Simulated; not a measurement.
**Na2WO4 (Fd-3m):H_O (−1), local modes and isotope shifts**

Aim: the vibrational modes that H_O brings to Na2WO4 (Fd-3m) at charge −1. Model: a cell of 56 host atoms with 1 O taken out and 1 H put in, relaxed beforehand.

Main program and level: unnamed code; plane-wave PAW DFT, PBEsol; finite-displacement force constants among the atoms nearest to a defect, the others at rest; PAW set soft_1.

### 1. The structure

The cell holds 56 atoms: 16 Na, 8 W, 31 O and 1 H. Cell: a = 9.109 Å, b = 9.109 Å, c = 9.109 Å, α = 90.0°, β = 90.0°, γ = 90.0°. It derives from Na2WO4 (space group Fd-3m). Nearest the centre at fractional (0.387, 0.387, 0.387): H53 at 1.72 Å, W24 at 2.04 Å, Na1 at 2.43 Å, Na5 at 2.44 Å, Na9 at 2.52 Å, O52 at 2.91 Å, O42 at 3.01 Å, O47 at 3.02 Å. The cell carries charge −1.

The cell's shortest repeat is 9.1 Å.

### 2. Vibrational modes, charge −1

Forces under small displacements give the force constants. A mode that lives on the defect needs only the atoms around it, at up to six displacements each.

The 7 atoms nearest to the defect's light atom are displaced in turn, the others stay at rest.

phon.qm1/input.yaml reads:

```yaml
crystal:
  lattice:
    - [9.10882359, 0.0, 0.0]
    - [0.0, 9.10882359, 0.0]
    - [0.0, 0.0, 9.10882359]
  atoms:
    - { symbol: Na, position: [0.12038796997, 0.37545783978, 0.3733644209] }
    - { symbol: Na, position: [0.12692970997, 0.87896864476, 0.86646049638] }
    - { symbol: Na, position: [0.62843812237, 0.37541178178, 0.86844293736] }
    - { symbol: Na, position: [0.62320464682, 0.86726035832, 0.3756892018] }
    - { symbol: Na, position: [0.3770208946, 0.11881638529, 0.37334309531] }
    - { symbol: Na, position: [0.37695808746, 0.62688365055, 0.86844367628] }
    - { symbol: Na, position: [0.88051177576, 0.12536070246, 0.86645073031] }
    - { symbol: Na, position: [0.86883505013, 0.62164174908, 0.37568230293] }
    - { symbol: Na, position: [0.376826848, 0.37525616143, 0.11055430597] }
    - { symbol: Na, position: [0.37515013706, 0.87489095629, 0.62201111561] }
    - { symbol: Na, position: [0.87644714494, 0.37358226699, 0.62201574619] }
    - { symbol: Na, position: [0.87375897973, 0.87219690319, 0.11959749649] }
    - { symbol: Na, position: [0.12741018167, 0.12586106059, 0.11451293273] }
    - { symbol: Na, position: [0.12700948535, 0.62213753031, 0.62020931444] }
    - { symbol: Na, position: [0.62367115452, 0.12546284867, 0.62019937048] }
    - { symbol: Na, position: [0.62164221337, 0.62007320592, 0.13146503465] }
    - { symbol: W, position: [0.26111914229, 0.2595572677, 0.72954406776] }
    - { symbol: W, position: [0.24916247061, 0.74639354362, 0.24527068096] }
    - { symbol: W, position: [0.74796081661, 0.24759584358, 0.24527142323] }
    - { symbol: W, position: [0.74806843574, 0.74650407756, 0.74640932884] }
    - { symbol: W, position: [0.00073564991, -0.00083366374, 0.49307082592] }
    - { symbol: W, position: [0.00199730053, 0.4984098743, -0.00116017586] }
    - { symbol: W, position: [0.49997546219, 0.00043407883, -0.00116054292] }
    - { symbol: W, position: [0.51163832842, 0.51007054801, 0.52611667937] }
    - { symbol: O, position: [0.36310688451, 0.12250552719, 0.62935967867] }
    - { symbol: O, position: [0.36095145707, 0.63359990777, 0.13005143845] }
    - { symbol: O, position: [0.86328969113, 0.13617984267, 0.1316205316] }
    - { symbol: O, position: [0.86754358615, 0.63622780618, 0.63640037553] }
    - { symbol: O, position: [0.12406603642, 0.36155258198, 0.62937786736] }
    - { symbol: O, position: [0.13774285799, 0.86172314592, 0.13162348979] }
    - { symbol: O, position: [0.63517007507, 0.3593903289, 0.13005454154] }
    - { symbol: O, position: [0.63779677803, 0.86597952503, 0.63639809614] }
    - { symbol: O, position: [0.14802641643, 0.14645670691, 0.8491397258] }
    - { symbol: O, position: [0.13157629188, 0.63475016141, 0.3557659432] }
    - { symbol: O, position: [0.63631165679, 0.130006712, 0.35575834817] }
    - { symbol: O, position: [0.63932448782, 0.63776414896, 0.86886506597] }
    - { symbol: O, position: [0.36869583946, 0.36713159019, 0.85567671531] }
    - { symbol: O, position: [0.36137766382, 0.86202253088, 0.35674438876] }
    - { symbol: O, position: [0.86359567284, 0.35980311913, 0.35674791678] }
    - { symbol: O, position: [0.8629558466, 0.86138980017, 0.85777303217] }
    - { symbol: O, position: [0.38759950472, 0.11520615983, 0.11261564537] }
    - { symbol: O, position: [0.37803738252, 0.62962353706, 0.61113139205] }
    - { symbol: O, position: [0.88663962531, 0.11040157876, 0.60662064131] }
    - { symbol: O, position: [0.88773674044, 0.61051879033, 0.11202446229] }
    - { symbol: O, position: [0.1167735161, 0.38603762793, 0.11261349086] }
    - { symbol: O, position: [0.11197268264, 0.8850698109, 0.60662161642] }
    - { symbol: O, position: [0.63119222778, 0.3764653094, 0.61112787721] }
    - { symbol: O, position: [0.61208447355, 0.8861725457, 0.11202111783] }
    - { symbol: O, position: [0.1146252897, 0.11305891246, 0.37981494988] }
    - { symbol: O, position: [0.1131758954, 0.61329921732, 0.88563973716] }
    - { symbol: O, position: [0.61486128501, 0.11161737243, 0.88564047556] }
    - { symbol: O, position: [0.61327812763, 0.61170150731, 0.38716365009] }
    - { symbol: H, position: [0.37275471656, 0.37111613074, 0.57422593063] }
    - { symbol: O, position: [0.38630927087, 0.88710353399, 0.88677332333] }
    - { symbol: O, position: [0.88866848254, 0.38474192447, 0.88677391642] }
    - { symbol: O, position: [0.88725522343, 0.88568563625, 0.38015236348] }
  host:
    repeats: [1, 1, 1]
    atoms:
      - { symbol: Na, position: [0.125, 0.375, 0.375] }
      - { symbol: Na, position: [0.125, 0.875, 0.875] }
      # ... 54 more atoms of the perfect host
total_charge: -1
basis:
  ecutwfc: 420
  xc_grid: 2
hamiltonian:
  xc: pbesol
  pseudopotentials: { kind: paw, paw: { folder: soft_1 }, xc_functional: pbe }
kpoints:
  mp_grid: { grid: [1, 1, 1] }
scf:
  occupations: { method: fermi_dirac, width: 0.01 }
  max_iter: 60
output: {}
checkpoint:
  read: "../qm1.relax_smeared.run"
  write: "../phon.qm1.run"
  compress: false
  write_wavefunctions: false
  write_every: 100000
phonons:
  supercell: [1, 1, 1]
  displaced_sites: [16, 23, 24, 28, 41, 46, 52]
```

On the command line:

```sh
dft run input.yaml --threads 4 --pin off --max-ram 7536MiB --backend cpu --events-out ev --progress --plain --runs-dir out
```

Numbers of over 12 decimals in the logs are rounded to 6 here.

Output:

```text
[... repeated set-up lines and file paths are left out, and long positions are rounded to six places ...]
Engine: dft, aarch64-unknown-linux-gnu
Pseudopotentials: kind: paw
Pseudopotential: Na, paw, valence charge 9, recommended cutoff 420 eV (normal), soft_1/Na.paw
Pseudopotential: W, paw, valence charge 14, recommended cutoff 420 eV (normal), soft_1/W.paw
Pseudopotential: O, paw, valence charge 6, recommended cutoff 420 eV (normal), soft_1/O.paw
Pseudopotential: H, paw, valence charge 1, recommended cutoff 420 eV (normal), soft_1/H.paw
Functional definition: PBEsol
  exchange = pbesol_x
  correlation = pbesol_c
Crystal: 56 atoms, lattice volume = 755.765 Å³
Basis set: ecut = 420 eV, 14771 PW (Γ), exchange–correlation on 128×128×128 points (8 copies of the dense FFT grid, shifted against one another)
Bands: 278, of which v1, the nominal top of the filled ones, is band 222 counted from 1 (221 counted from 0)
Symmetry: 1 space group operations
k-points: 1
Non-local potential: Na, projectors of the file, l = 0: 3, l = 1: 2, l = 2: 1
Non-local potential: W, projectors of the file, l = 0: 3, l = 1: 2, l = 2: 2, l = 3: 1
Non-local potential: O, projectors of the file, l = 0: 2, l = 1: 2, l = 2: 1
Non-local potential: H, projectors of the file, l = 0: 2, l = 1: 1
PAW form: soft (Blöchl's): semilocal exchange-correlation on the pseudo side does not see the compensation charge
PAW frozen core: Na, regenerated for the run's functional, and the local potential with it (the file was generated under x = pbe(κ = 0.804, μ = 0.219515), c = pbe(β = 0.066725))
PAW frozen core: W, regenerated for the run's functional, and the local potential with it (the file was generated under x = pbe(κ = 0.804, μ = 0.219515), c = pbe(β = 0.066725))
PAW frozen core: O, regenerated for the run's functional, and the local potential with it (the file was generated under x = pbe(κ = 0.804, μ = 0.219515), c = pbe(β = 0.066725))
PAW one-centre angular grid: Na, 110 points (default); XC on 64 Gauss nodes
PAW one-centre angular grid: W, 590 points (default); XC on 64 Gauss nodes
PAW one-centre angular grid: O, 110 points (default); XC on 64 Gauss nodes
PAW one-centre angular grid: H, 110 points (default); XC on 64 Gauss nodes
Initial density: read from a saved state, or passed on in memory by an earlier SCF of this step, an earlier step, the calling program or the single point that the run made first
Stability of the state it starts from, as read at its close in the unpolarized treatment: not read negative (Ritz values of 1 − χ₀K, real part plus size of imaginary part, from 0.84 to 1.2, by its mixing steps under no symmetry)
Initial wavefunctions: those read from a saved state, or passed on in memory by an earlier step or the calling program
Functional: x = pbesol(κ = 0.804, μ = 0.123457), c = pbesol(β = 0.046)
iter 1 solved again at ethr=3.61e-12 eV; its pass at ethr=3.10e-3 eV (dr2=1.60e-8 eV) is discarded
SCF iter   1: F=—  HF=-123105.176552 eV  |F-HF|=—  |Δ(HF+E_count)|=         —  Δρ=1.45e-6  dr2=1.57e-8  ethr=3.61e-12  ⟨swp⟩=1.0  Hψ=754  notcnv=0
preconditioner: auto → Resta (q_TF=auto, 2.497 Å⁻¹)  ε∞=3.4  [insulator: Δε(μ)=1.500 eV  Ē_g=16.296 eV  σ=0.010 eV  W_gap=1.00  n_scr=202 (ndim 8)  ℏωp=25.2 eV  f_vac=0.047  D(μ)=0.00/eV (n_scr^D=0)  ε∞_Penn≈3.4]
SCF iter   2: F=—  HF=-123105.176552 eV  |F-HF|=—  |Δ(HF+E_count)|=  2.18e-10  Δρ=7.64e-7  dr2=4.53e-9  ethr=3.53e-12  ⟨swp⟩=2.0  Hψ=379  notcnv=0
SCF iter   3: F=—  HF=-123105.176552 eV  |F-HF|=—  |Δ(HF+E_count)|=  8.73e-11  Δρ=3.65e-7  dr2=1.19e-9  ethr=1.02e-12  ⟨swp⟩=2.0  Hψ=379  notcnv=0
SCF iter   4: F=—  HF=-123105.176552 eV  |F-HF|=—  |Δ(HF+E_count)|=  4.51e-10  Δρ=2.08e-7  dr2=3.78e-10  ethr=1.00e-12  ⟨swp⟩=1.0  Hψ=278  notcnv=0
SCF iter   5: F=-123105.176552 eV  HF=-123105.176552 eV  |F-HF|=8.73e-11  |Δ(HF+E_count)|=  2.91e-11  Δρ=8.44e-8  dr2=3.62e-11  ethr=1.00e-12  ⟨swp⟩=3.0  Hψ=955  notcnv=0
[...]
SCF 8 converged in 11 iterations: F = -123105.176385 eV  dr2 = 2.37e-12
[...]
SCF 9 converged in 13 iterations: F = -123105.176371 eV  dr2 = 5.12e-12
[...]
SCF 10 converged in 11 iterations: F = -123105.176382 eV  dr2 = 2.46e-12
[...]
SCF 11 converged in 13 iterations: F = -123105.176374 eV  dr2 = 5.45e-12
[...]
SCF 12 converged in 11 iterations: F = -123105.176382 eV  dr2 = 2.67e-12
[...]
SCF 13 converged in 14 iterations: F = -123105.176379 eV  dr2 = 2.29e-12
[...]
SCF 14 converged in 11 iterations: F = -123105.176512 eV  dr2 = 6.39e-13
[...]
SCF 39 converged in 13 iterations: F = -123105.176500 eV  dr2 = 1.36e-12
[...]
SCF 40 converged in 11 iterations: F = -123105.176506 eV  dr2 = 2.22e-12
[...]
SCF 41 converged in 13 iterations: F = -123105.176490 eV  dr2 = 1.83e-12
[...]
SCF 42 converged in 10 iterations: F = -123105.176522 eV  dr2 = 4.92e-12
[...]
SCF 43 converged in 13 iterations: F = -123105.176521 eV  dr2 = 1.26e-12
SCF converged after 5 iterations
Free energy (F): -123105.176552 eV
Harris-Foulkes:  -123105.176552 eV  (|F-HF|=8.73e-11)
Internal energy: -123105.176552 eV  (E = F + TS)
E sigma→0 (E₀):  -123105.176552 eV
Fermi energy:    8.490672 eV
--- Per-component energies (eV) ---
  E_band       = -5855.355111
  E_kinetic    = 10382.386817
  E_local      = -42206.239773  (includes V_loc(G=0)·N_el)
  E_nonlocal   = 5923.601336
  E_hartree    = 14833.894738
  E_xc         = -4900.557682
  E_vxc        = -5410.371537  (∫ρ·V_xc dr)
  E_paw        = -77006.921000  (= ΣΔE_a)
  E_vpaw       = -4212.546271  (= ΣTr[D̂ρ^β])
  E_aug_tail   = 0.025114  (compensation charges beyond the density's cutoff)
  E_ewald      = -30135.109991
  E_core_change = 3.743888  (= ΣΔE_core)
  E_smearing   = -0.000000  (= −TS)
  E_closure    = 0.000000  (closes the sum)
  E_deformation_potential = -14.044685  (in the stress; not in F)
  Σ components = -123105.176552   (vs F -123105.176552, Δ=0.00e0)
--- Forces (eV/Å), atoms counted from 1 ---
  atom   1  Na     0.00389751     0.00132244     0.00093900
  atom   2  Na    -0.00049708     0.00078200     0.00026038
  [... 2 atoms left out ...]
  atom   5  Na     0.00128502     0.00382408     0.00125625
  [... 3 atoms left out ...]
  atom   9  Na    -0.00068065    -0.00056212    -0.00096368
  [... 14 atoms left out ...]
  atom  24  W     -0.00015324    -0.00046364     0.00189450
  [... 1 atom left out ...]
  atom  26  O      0.00070268    -0.00083462    -0.00025809
  [... 7 atoms left out ...]
  atom  34  O     -0.00144463    -0.00033776     0.00050642
  [... 7 atoms left out ...]
  atom  42  O      0.00270087    -0.00196772    -0.00011287
  [... 4 atoms left out ...]
  atom  47  O     -0.00134346     0.00326534     0.00005194
  [... 4 atoms left out ...]
  atom  52  O     -0.00086565    -0.00066854    -0.00050115
  atom  53  H     -0.00060769     0.00153546    -0.00125830
  [... 3 atoms left out ...]
  max |Σ_I F_I| component: 7.36e-5 eV/Å
--- Band table (eV) ---
  k-point 0: bands = ["-68.8074", "-68.8074", "-68.8004", "-68.7881", [... 270 left out ...] "14.1767", "14.1996", "14.2208", "14.2250"]
--- Phonons: 42 displaced members + reference (amplitude 0.0025 Å, Σ member SCF iterations 499) ---
  symmetry images taken by strict's conditions (phonons.symmetry_images: auto; settled by no image being taken that strict refuses)
  force constants formed among 7 of 56 sites (W 16, W 23, O 24, O 28, O 41, O 46, H 52); the other 49 at rest. The modes move the named sites alone.
  the frequencies, the zero-point energy and the sums are of the block with the acoustic sum rule laid on its rows. Row sums over every site: 1.4e-3 eV/Å² at the most
  transpose residual: 1.4e-4 eV/Å²
  largest component of a force at the reference: 3.3e-3 eV/Å on a named site, 3.9e-3 eV/Å on a site at rest
  frequencies among the named sites at Γ of the cell (cm⁻¹): 90.98 111.09 127.66 205.10 214.50 220.61 231.91 245.25 270.31 273.83 318.39 326.37 334.42 366.45 743.26 785.47 790.30 835.67 852.52 946.82 1672.19
  unstable modes among the named sites: 0
  frequencies as built, with no sum rule (cm⁻¹): 90.99 111.09 127.66 205.10 214.47 220.61 231.91 245.24 270.32 273.81 318.39 326.37 334.43 366.46 743.26 785.47 790.31 835.67 852.52 946.83 1672.19
  zero-point energy: 0.617633 eV/cell   skipped modes (ω ≤ 0): 0
  not written: the harmonic force-constant file, the file of eigenvectors (these modes' are written with the force constants), the density of states and the dispersion, which are of every site
```

Elapsed: 4.5 min, on 4 threads of Arm Neoverse V1, shared host; peak memory 0.99 GiB.

In the SCF lines HF is the Harris–Foulkes energy and dr2 the Hartree energy of the density residual, in eV; the loop may stop once dr2 is under the threshold and the program's other checks hold. Hψ counts applications of the Hamiltonian.

Frequencies (cm⁻¹): 91, 111, 128, 205, 214, 221, 232, 245, 270, 274, 318, 326, 334, 366, 743, 785, 790, 836, 853, 947, 1672.

The highest modes, neighbours within 0.3 cm⁻¹ together, with the atoms that hold the largest share of the mass-weighted motion:

| mode (cm⁻¹) | modes | mostly on | share |
| --- | --- | --- | --- |
| 1672 | 1 | H53 | 0.99 |
| 947 | 1 | H53 | 0.90 |
| 853 | 1 | 2 O atoms | 0.72 |
| 836 | 1 | 2 O atoms | 0.83 |
| 790 | 1 | H53 | 0.63 |
| 785 | 1 | 2 O atoms | 0.86 |
| 743 | 1 | 2 O atoms | 0.83 |
| 366 | 1 | 4 O atoms | 0.79 |
| 334 | 1 | 4 O atoms | 0.72 |
| 326 | 1 | 4 O atoms | 0.78 |
| 318 | 1 | 4 O atoms | 1.00 |
| 274 | 1 | 2 O atoms | 0.91 |

Displacements in the mode at 1672 cm⁻¹, the longest set to 1:

| atom | x | y | z |
| --- | --- | --- | --- |
| H53 | 0.68 | 0.68 | -0.26 |

The same force constants with one atom's mass changed (harmonic; one of equivalent atoms and modes; a selection: the three modes with most weight on each atom were tried, and rows pass where the shift fits the atom's share). 0.113 u is the muon, whose zero-point motion makes the harmonic value poor.

| atom | mass (u) | new mass (u) | mode (cm⁻¹) | with the new mass (cm⁻¹) | old over new |
| --- | --- | --- | --- | --- | --- |
| H53 | 1.008 | 0.113 | 1672 | 4965 | 0.337 |
| H53 | 1.008 | 0.113 | 947 | 2751 | 0.344 |
| H53 | 1.008 | 2.014 | 1672 | 1191 | 1.404 |
| H53 | 1.008 | 3.016 | 1672 | 985 | 1.697 |
| H53 | 1.008 | 3.016 | 947 | 554 | 1.708 |
| O25 | 15.999 | 17.999 | 836 | 823 | 1.015 |
| O25 | 15.999 | 17.999 | 245 | 239 | 1.024 |

### 3. What came out

```json
{
  "atoms displaced": "7",
  "highest modes": "1672, 947, 853, 836 cm⁻¹",
  "highest mode lies on": "H53, share 0.99"
}
```

The highest mode among the displaced atoms lies at 1672 cm⁻¹, with a share of 0.99 on H53. More than 3 % above the host's highest zone-centre mode (925 cm⁻¹, from a linear-response run of the host's unit cell, which may be at another functional or a lower cutoff, so it is good to some per cent) lie 1672 cm⁻¹ (H53). A mode above the host's spectrum can't spread into the crystal, and holding atoms can only lower the highest mode, so that one is local unless the host has higher modes off the zone centre. In the relaxed cell the nearest neighbours of H53 are W24 at 1.84 Å, W17 at 2.02 Å and O25 at 2.32 Å. Whether the electrons beyond those of H⁺ bind to the hydrogen or fill the cell's lowest conduction state wasn't tested here; in the second case these are the modes of H⁺ beside free electrons. Deuterium moves the 1672 cm⁻¹ mode to 1191 cm⁻¹, a ratio of 1.404 against √2 = 1.414 for a hydrogen on a fixed wall. These values are harmonic: anharmonicity lowers a free stretch of hydrogen by some per cent, and for hydrogen in a short hydrogen bond or a bridge it is much larger. Limits: harmonic modes at zero temperature, the far atoms held, one cell of 56 atoms sampled at the zone centre, and PBEsol's own bond lengths, which move frequencies by a few per cent.

[Logs are printed without paths, hosts, clocks, repeated set-up lines and the standing remarks that a program may print on its own settings, such as how far it seeks lower states.]

[Hosts, paths, dates, database ids (printed as entryN), source tags and the programs' standing remarks are cut or masked in the printed files.]

[For some hosts the program warned that the k-mesh of the response run may be too coarse for force constants and the static dielectric constant; such warnings are not shown here.]
